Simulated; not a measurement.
**KBr (Pm-3m): from the cell to its phonons**

Task: relax KBr (Pm-3m), then find its harmonic phonons.

Main program and level: unnamed code; DFT LDA, scalar-relativistic, plane waves, PAW; PAW set soft_1.

Report form: the programs' logs are mostly left out.

## 1. Starting point

It takes space group Pm-3m (No. 221, cubic). The conventional cell has a = 4.043 Å, b = 4.043 Å, c = 4.043 Å, α = 90.00°, β = 90.00°, γ = 90.00°. Nearest to K lie 8 Br at 3.50 Å. Br has 8 K at 3.50 Å nearest. Farther neighbours and most contacts between anions are not listed.

## 2. Bringing the structure to rest

Harmonic phonons are second derivatives at a point where the forces vanish, and they are wanted at zero stress, so atoms and cell are relaxed first.

Input file input.yaml:

```yaml
crystal:
  lattice:
    - [4.043499, 0.0, 0.0]
    - [0.0, 4.043499, 0.0]
    - [0.0, 0.0, 4.043499]
  atoms:
    - { symbol: K, position: [0.0, 0.0, 0.0] }
    - { symbol: Br, position: [0.5, 0.5, 0.5] }
kpoints:
  mp_grid: { grid: [6, 6, 6] }
hamiltonian:
  xc: lda
  pseudopotentials: { kind: paw, paw: { folder: soft_1 }, xc_functional: pbe }
scf:
  occupations: { method: gaussian, width: 0.02 }
output:
  forces: true
  stress: true
  eigenvalues: true
  write_density: true
  write_potential: true
  elf: true
  volumetric_format: npy
relax:
  adjacent_minimum: "off"
  f_tol: 0.005
  max_steps: 80
  cell: { stress_tol: 0.05 }
```

Command:

```sh
> dft run input.yaml --threads 4 --pin off --max-ram 10240MiB --backend cpu --events-out ev --progress --plain --runs-dir out
```

It took 1.9 s on 4 threads of Arm Neoverse V2, shared host; peak memory 0.31 GiB; 6 s of CPU time.

Relaxation path:

| step | energy less that of the first step (eV) | largest force component (eV/Å) | pressure (GPa) | volume (Å³) |
| --- | --- | --- | --- | --- |
| 1 | 0.0000 | 0.0000 | -2.64 | 66.11 |
| 2 | -0.0609 | 0.0000 | -1.84 | 61.84 |
| 3 | -0.0898 | 0.0000 | 1.13 | 53.81 |
| 4 | -0.0975 | 0.0000 | -0.03 | 56.19 |
| 5* | -0.0969 | 0.0000 | -0.03 | 56.19 |

Relaxation steps marked * repeat the geometry before them on a plane-wave basis chosen anew for their cell, so energy and pressure can jump there.

Forces are held to the 48 operations that the run works with; a distortion that breaks them can't arise in this run.

| conventional cell, symmetrised | before | after | change |
| --- | --- | --- | --- |
| a (Å) | 4.043 | 3.830 | -5.3 % |
| b (Å) | 4.043 | 3.830 | -5.3 % |
| c (Å) | 4.043 | 3.830 | -5.3 % |
| volume (Å³/atom) | 33.06 | 28.10 | -15.0 % |

The relaxed structure:

```
K Br
1.0
     3.83029    0.00000    0.00000
     0.00000    3.83029    0.00000
     0.00000    0.00000    3.83029
K Br
1 1
Direct
  0.00000 0.00000 0.00000
  0.50000 0.50000 0.50000
```

Numbers from this step:

```
pressure           : -0.03171 GPa
gap on the k-mesh  : 4.023 eV
volume per atom    : 28.10 Å³
direct gap on mesh : 4.345 eV
```

Electrostatic potential energy in the ac plane at fractional y = 0.500, with atoms of Br within 0.2 Å of it. With pseudopotentials it is smooth inside the atoms' cores, unlike the true potential.

Values in eV, 14 rows by 14 columns, each cell a mean:
```
  7   8   8   8   9   9   9   9   9   9   9   8   8   7
  8   8   8   8   9   8   8   8   8   9   9   8   8   8
  8   8   8   8   7   6   4   3   4   6   8   8   8   8
  9   9   8   7   4  -2  -9 -12  -8   0   5   8   9   9
  9   9   8   5  -3 -21 -37 -42 -34 -15   0   6   9   9
  9   9   7   2 -14 -43 -56 -59 -54 -34  -8   4   8   9
  9   9   7   1 -20 -50 -59 -60 -59 -42 -12   3   8   9
  9   9   7   2 -16 -45 -58 -59 -56 -37  -9   4   8   9
  9   9   8   4  -7 -29 -45 -50 -43 -21  -2   6   8   9
  9   9   8   7   3  -7 -16 -20 -14  -3   4   7   9   9
  8   8   8   8   7   4   2   1   2   5   7   8   8   8
  8   8   8   8   8   8   7   7   7   8   8   8   8   8
  7   8   8   8   9   9   9   9   9   9   9   8   8   8
  7   7   8   8   9   9   9   9   9   9   9   8   8   7
```
Columns run along a (3.8 Å; values clipped at the 3rd and 97th percentile), rows up along c (3.8 Å). Atoms in or near the plane, at fractional coordinates: Br at (0.50, 0.50).

ELF in the ac plane at fractional y = 0.500, with atoms of Br within 0.2 Å of it. It is the smooth field of the valence electrons, not physical close to the nuclei.

Ten even steps from '_' (0.01) to '@' (0.87), each cell a mean:
```
________......::......______
______::==++****++++--::____
____::++##%%@@@@@@%%##++::__
__..++%%@@@@@@@@@@@@@@##--..
__::**@@@@@@%%%%@@@@@@%%++..
__::##@@@@%%--..==@@@@@@++..
__::##@@@@**____..%%@@@@**::
__::##@@@@##::__--%%@@@@**..
__::**@@@@@@##**%%@@@@%%++..
__..++%%@@@@@@@@@@@@@@##==..
____--**%%@@@@@@@@@@%%++::__
____..--++**######**++::____
________..::::::::::..______
____________________________
```
Columns run along a (3.8 Å), rows up along c (3.8 Å). Atoms in or near the plane, at fractional coordinates: Br at (0.50, 0.50).

Valence density in the ac plane at fractional y = 0.500, with atoms of Br within 0.2 Å of it. It is the smooth field of the valence electrons, not physical close to the nuclei.

Ten even steps from '_' (-0.2 e/Å³) to '@' (1.1 e/Å³), each cell a mean:
```
............................
..........::::::::::........
......::::--======--::::....
....::::==**######++--::....
....::--**@@@@@@@@%%++--::..
....::==%%@@##==%%@@##==::..
..::--++%%@@--__==@@##==::..
....::==%%@@++--##@@##==::..
....::==**@@@@@@@@@@**--::..
....::--==**%%%%%%**==::....
......::--====++==--::::....
........::::::--::::::......
..............::............
............................
```
Columns run along a (3.8 Å), rows up along c (3.8 Å). Atoms in or near the plane, at fractional coordinates: Br at (0.50, 0.50).

In this step the volume went from 33.06 to 28.10 Å³/atom.

## 3. Bringing the structure to rest

The relaxation is repeated from its end on the same settings, as a check that it has come to rest.

input.yaml, the sections that differ from step 2:

```yaml
crystal:
  lattice:
    - [3.8302935682, 0.0, 0.0]
    - [0.0, 3.8302935682, 0.0]
    - [0.0, 0.0, 3.8302935682]
  atoms:
    - { symbol: K, position: [0.0, 0.0, 0.0] }
    - { symbol: Br, position: [0.5, 0.5, 0.5] }
output:
  forces: true
  stress: true
  eigenvalues: true
# kpoints, hamiltonian, scf, relax: as in step 2
```

Run time: 0.73 s. Hardware: 4 threads; peak memory 0.29 GiB; 2.2 s of CPU time.

Little changed from the start: no atom moved by 0.005 Å and no cell edge by 0.1 %.

In this step the volume went from 28.10 to 28.10 Å³/atom.

## 4. Tight relaxation

Phonons need a cell at rest on their own settings, so the relaxation is repeated with tight tolerances on forces and stress, using the mesh and the filling of the phonon run that follows.

input.yaml, the sections that differ from step 3:

```yaml
kpoints:
  mp_grid: { grid: [8, 8, 8] }
scf:
  occupations: { method: fixed }
relax:
  adjacent_minimum: "off"
  f_tol: 0.001
  max_steps: 60
  cell: { stress_tol: 0.01 }
# crystal, hamiltonian, output: as in step 3
```

Elapsed: 1.8 s, on 4 threads; peak memory 0.3 GiB; 6 s of CPU time.

Little changed from the start: no atom moved by 0.005 Å and no cell edge by 0.1 %.

This step gave:

```
pressure           : -3.72e-5 GPa
gap on the k-mesh  : 4.029 eV
volume per atom    : 28.06 Å³
direct gap on mesh : 4.352 eV
```

The forces vanish by symmetry and the pressure is 0.000 GPa, within the tolerances set. The cell now holds 28.06 Å³/atom.

## 5. Linear response at the zone centre

The zone centre comes first: it holds the modes that light can see, as far as symmetry allows. The response to a homogeneous field gives the Born charges and the dielectric tensor.

input.yaml, the sections that differ from step 4:

```yaml
crystal:
  lattice:
    - [3.8284122424, 0.0, 0.0]
    - [0.0, 3.8284122424, 0.0]
    - [0.0, 0.0, 3.8284122424]
  atoms:
    - { symbol: K, position: [0.0, 0.0, 0.0] }
    - { symbol: Br, position: [0.5, 0.5, 0.5] }
output:
  eigenvalues: true
phonons:
  method: dfpt
  dielectric: true
  rigid_motions: translations
# kpoints, hamiltonian, scf: as in step 4
# relax: removed
```

It took 7.5 s on 4 threads; peak memory 0.47 GiB; 27 s of CPU time.

Numbers from this step:

- sum-rule residual before enforcement: 2.86e-4 eV/Å²
- miss of the charge sum rule: 0.001414 e
- estimated error of the dielectric tensor: 0.007071
- estimated error of the Born charges: 0.01041 e
- point group: m-3m
- highest optical mode at the zone centre (no LO-TO term): 106.1 cm⁻¹
- lowest optical zone-centre mode: 106.1 cm⁻¹
- mean high-frequency dielectric constant: 3.130
- largest Born charge (third of the trace): 1.192 e
- mean static dielectric constant: 7.352
- top of the zone-centre spectrum with the field: 162.6 cm⁻¹

Without the LO-TO term. Patterns of degenerate modes are one choice out of their space. The modes at Γ (shares of kinetic energy by element, %):

| mode | frequency (cm⁻¹) | symmetry | K % | Br % |
| --- | --- | --- | --- | --- |
| 1 | 0.0 | acoustic | 33 | 67 |
| 2 | 0.0 | acoustic | 33 | 67 |
| 3 | 0.0 | acoustic | 33 | 67 |
| 4 | 106.1 | T1u | 67 | 33 |
| 5 | 106.1 | T1u | 67 | 33 |
| 6 | 106.1 | T1u | 67 | 33 |

Displacements in mode 4 (106.1 cm⁻¹), the largest set to 1:
```
K1   0.00  0.00  1.00
Br2  0.00  0.00 -0.49
```

Optical modes at the zone centre, without and with the macroscopic field of the longitudinal modes; each column is sorted by frequency, so a row need not hold one and the same mode. Modes with and without the field, by row:

| rank among optical modes | no field (cm⁻¹) | q along (1, 0, 0) (cm⁻¹) |
| --- | --- | --- |
| 1 | 106.1 | 106.1 |
| 2 | 106.1 | 106.1 |
| 3 | 106.1 | 162.6 |

Born charge (rows field, columns displacement) (e), principal values of the symmetric part by kind of site:

| atom | atoms with these values | low | middle | high | mean |
| --- | --- | --- | --- | --- | --- |
| K1 | 1 | 1.19 | 1.19 | 1.19 | 1.19 |
| Br2 | 1 | -1.19 | -1.19 | -1.19 | -1.19 |

In full for K1:

```
1.19 0.00 0.00
0.00 1.19 0.00
0.00 0.00 1.19
```

High-frequency dielectric tensor:

```
3.13 0.00 0.00
0.00 3.13 0.00
0.00 0.00 3.13
```

Static dielectric tensor (ions relaxed, fixed cell):

```
7.35 0.00 0.00
0.00 7.35 0.00
0.00 0.00 7.35
```

Transverse modes. Lines of the infrared spectrum (strongest = 100):

| position (cm⁻¹) | label | relative intensity |
| --- | --- | --- |
| 106 | T1u | 100 |

Before it was imposed, the acoustic sum rule was missed by 2.9e-4 eV/Å² and the charge sum rule by 0.0014 e. Small misses are needed for a sound result but don't prove that mesh and cutoff are converged. The lowest optical mode is real, 106 cm⁻¹.

## 6. Phonons on a q mesh

Stability and thermal properties need the whole zone. Linear response on a 4×4×4 q mesh gives force constants as far as a supercell of that size would, and the tensors from the zone-centre run are typed in so that the long-range dipole term is interpolated apart.

input.yaml, the sections that differ from step 5:

```yaml
phonons:
  method: dfpt
  qmesh: [4, 4, 4]
  temperatures: { t_max: 1000, t_step: 50 }
  qpath:
    path:
      - [[0.0, 0.0, 0.0], [0.0, 0.5, 0.0], [0.5, 0.5, 0.0], [0.0, 0.0, 0.0], [0.5, 0.5, 0.5], [0.0, 0.5, 0.0]]
      - [[0.5, 0.5, 0.5], [0.5, 0.5, 0.0]]
    npoints: 10
  non_analytic_term:
    high_frequency_dielectric_tensor: [[3.1298, 0.0, 0.0], [0.0, 3.1298, 0.0], [0.0, 0.0, 3.1298]]
    born_effective_charges:
      - { species: K, tensor: [[1.1924, 0.0, 0.0], [0.0, 1.1924, 0.0], [0.0, 0.0, 1.1924]] }
      - { species: Br, tensor: [[-1.1924, 0.0, 0.0], [0.0, -1.1924, 0.0], [0.0, 0.0, -1.1924]] }
    source: "zone-centre run at this cell"
# crystal, kpoints, hamiltonian, scf, output: as in step 5
```

Run time: 68 s. Hardware: 4 threads; peak memory 0.76 GiB; 4.4 min of CPU time.

Numbers from this step:

```
sum-rule residual before enforcement                    : 5.30e-5 eV/Å²
lowest frequency on the path                            : 0 cm⁻¹
highest frequency on the path or at a solved wavevector : 162.6 cm⁻¹
mean frequency                                          : 93.7 cm⁻¹
Debye temperature (second moment)                       : 182 K
logarithmic mean frequency                              : 88.8 cm⁻¹
lowest mode on the q mesh (acoustic modes at Γ apart)   : 34.1 cm⁻¹
zero-point energy per atom                              : 17.42 meV
heat capacity at 300 K                                  : 24.49 J/(mol atoms K)
vibrational entropy at 300 K                            : 46.46 J/(mol atoms K)
```

Frequencies (cm⁻¹) solved at each irreducible wavevector; negative means imaginary. Frequencies by wavevector, by row:

| q in reciprocal lattice units | star | mode 1 | mode 2 | mode 3 | mode 4 | mode 5 | mode 6 |
| --- | --- | --- | --- | --- | --- | --- | --- |
| 0 0 0 | 1 | 0 | 0 | 0 | 106.1 | 106.1 | 106.1 |
| 0 0 0.25 | 6 | 34.1 | 34.1 | 76.4 | 97.1 | 97.1 | 161.3 |
| 0 0 -0.5 | 3 | 57.7 | 57.7 | 81.2 | 81.2 | 110.7 | 156.8 |
| 0 0.25 0.25 | 12 | 42.2 | 64.4 | 89 | 89.8 | 118.7 | 135.3 |
| 0 0.25 -0.5 | 12 | 53.7 | 78.6 | 82.6 | 90 | 116.7 | 137.4 |
| 0 -0.5 -0.5 | 3 | 49.1 | 75.9 | 85.8 | 85.8 | 130.1 | 130.1 |
| 0.25 0.25 0.25 | 8 | 71.1 | 71.1 | 91.4 | 111.6 | 111.6 | 119.1 |
| 0.25 0.25 -0.5 | 12 | 80.4 | 81.6 | 87.8 | 100.6 | 114.2 | 128.1 |
| 0.25 -0.5 -0.5 | 6 | 79.9 | 90.3 | 90.3 | 99.5 | 124.7 | 124.7 |
| -0.5 -0.5 -0.5 | 1 | 96.6 | 96.6 | 96.6 | 117.5 | 117.5 | 117.5 |

Interpolated from a 4×4×4 q mesh, with the LO-TO term (at Γ the limit along the path; where Γ stands inside the path, tables give the limit on arrival). The phonon branches at the labelled points (cm⁻¹):

| point | branch 1 | branch 2 | branch 3 | branch 4 | branch 5 | branch 6 |
| --- | --- | --- | --- | --- | --- | --- |
| Γ | 0 | 0 | 0 | 106 | 106 | 163 |
| halfway | 34 | 34 | 76 | 97 | 97 | 161 |
| X | 58 | 58 | 81 | 81 | 111 | 157 |
| halfway | 54 | 79 | 83 | 90 | 117 | 137 |
| M | 49 | 76 | 86 | 86 | 130 | 130 |
| halfway | 42 | 64 | 89 | 90 | 119 | 135 |
| Γ | 0 | 0 | 0 | 106 | 106 | 163 |
| halfway | 71 | 71 | 91 | 112 | 112 | 119 |
| R | 97 | 97 | 97 | 118 | 118 | 118 |
| halfway | 80 | 82 | 88 | 101 | 114 | 128 |
| X | 58 | 58 | 81 | 81 | 111 | 157 |
| jump to R | 97 | 97 | 97 | 118 | 118 | 118 |
| halfway | 80 | 90 | 90 | 100 | 125 | 125 |
| M | 49 | 76 | 86 | 86 | 130 | 130 |

Tetrahedra on a 16×16×16 mesh, mean over bins of 2 cm-1. Interpolated from a 4×4×4 q mesh. The phonon density of states by wavenumber; read off at these points:

wavenumber (cm⁻¹), phonon density of states (1/cm⁻¹/cell) and a bar:
```
      5.0      0.000 
     10.0      0.001 
     15.0      0.001 
     20.0      0.003 
     25.0      0.004 #
     30.0      0.007 #
     35.0      0.009 ##
     40.0      0.013 ###
     45.0      0.019 ####
     50.0      0.036 #######
     53.0      0.051 ##########
     55.0      0.048 ##########
     60.0      0.041 ########
     65.0      0.038 ########
     70.0      0.037 ########
     75.0      0.040 ########
     80.0      0.071 ###############
     85.0      0.110 #######################
     90.0      0.140 #############################
     91.0      0.146 ##############################
     95.0      0.083 #################
    100.0      0.049 ##########
    105.0      0.047 ##########
    110.0      0.060 ############
    115.0      0.054 ###########
    119.0      0.066 ##############
    120.0      0.065 #############
    125.0      0.059 ############
    130.0      0.049 ##########
    135.0      0.023 #####
    140.0      0.019 ####
    145.0      0.017 ###
    150.0      0.016 ###
    155.0      0.015 ###
    160.0      0.007 #
```

The partial phonon density of states has structure finer than the step of the table below, so its rows give means over 5 cm⁻¹, whole bins alone (the curve runs from -10 to 177 cm⁻¹). Peaks (cm⁻¹: height): Br 54.8: 0.0435, 91.4: 0.0802, 110.2: 0.0245; K 86.6: 0.0552, 123.2: 0.0513, 149.1: 0.0173.

Phonopy on the run's constants, 15x15x15 mesh, Gaussian sigma 2.0 cm-1. Interpolated from a 4×4×4 q mesh. The partial phonon density of states by wavenumber; means over each step; values in 1/cm⁻¹/cell:

| wavenumber (cm⁻¹) | Br | K |
| --- | --- | --- |
| -5 | 1.2e-5 | 7.2e-6 |
| 0 | 8.8e-5 | 4.6e-5 |
| 5 | 1.1e-4 | 5.7e-5 |
| 10 | 5.5e-4 | 2.7e-4 |
| 15 | 6.6e-4 | 3.1e-4 |
| 20 | 0.00206 | 9.6e-4 |
| 25 | 0.00324 | 0.00147 |
| 30 | 0.00500 | 0.00219 |
| 35 | 0.00661 | 0.00272 |
| 40 | 0.00948 | 0.00360 |
| 45 | 0.0165 | 0.00535 |
| 50 | 0.0305 | 0.00615 |
| 55 | 0.0406 | 0.00607 |
| 60 | 0.0336 | 0.00540 |
| 65 | 0.0337 | 0.00593 |
| 70 | 0.0298 | 0.00624 |
| 75 | 0.0340 | 0.0121 |
| 80 | 0.0391 | 0.0356 |
| 85 | 0.0572 | 0.0524 |
| 90 | 0.0753 | 0.0527 |
| 95 | 0.0588 | 0.0388 |
| 100 | 0.0233 | 0.0309 |
| 105 | 0.0161 | 0.0312 |
| 110 | 0.0226 | 0.0340 |
| 115 | 0.0183 | 0.0408 |
| 120 | 0.0126 | 0.0491 |
| 125 | 0.0107 | 0.0508 |
| 130 | 0.00678 | 0.0406 |
| 135 | 0.00220 | 0.0209 |
| 140 | 0.00215 | 0.0179 |
| 145 | 0.00177 | 0.0129 |
| 150 | 0.00250 | 0.0149 |
| 155 | 0.00220 | 0.0113 |
| 160 | 0.00177 | 0.00593 |
| 165 | 2.7e-4 | 6.9e-4 |
| 170 | 3.1e-6 | 5.1e-6 |

Second derivatives of the energy by pair, one row for each kind of neighbour of each atom listed. Each entry sums the pair over the periodic images of the supercell that the q mesh stands for, and in a polar crystal it holds the long-range dipole part too. Force constants by pair, by row:

| atom | neighbour | distance (Å) | third of the trace (eV/Å²) | along the pair's line (eV/Å²) |
| --- | --- | --- | --- | --- |
| K1 | itself | 0 | 1.705 | – |
| K1 | Br | 3.316 | -0.1838 | -0.338 |
| K1 | K | 3.828 | -0.0259 | -0.3504 |
| K1 | K | 5.414 | -0.0019 | -0.0819 |
| K1 | Br | 6.349 | 0.006 | 0.0578 |
| K1 | K | 6.631 | -0.0212 | -0.069 |
| Br2 | itself | 0 | 2.115 | – |
| Br2 | K | 3.316 | -0.1838 | -0.338 |
| Br2 | Br | 3.828 | -0.1046 | -0.5266 |
| Br2 | Br | 5.414 | -2.00e-4 | -0.061 |
| Br2 | K | 6.349 | 0.006 | 0.0578 |
| Br2 | Br | 6.631 | -0.0109 | -0.0514 |

(Continued in part 2 of 2.)

[Logs are printed without paths, hosts, clocks, repeated set-up lines and the standing remarks that a program may print on its own settings, such as how far it seeks lower states.]

[Hosts, paths, dates, database ids (printed as entryN), source tags and the programs' standing remarks are cut or masked in the printed files.]
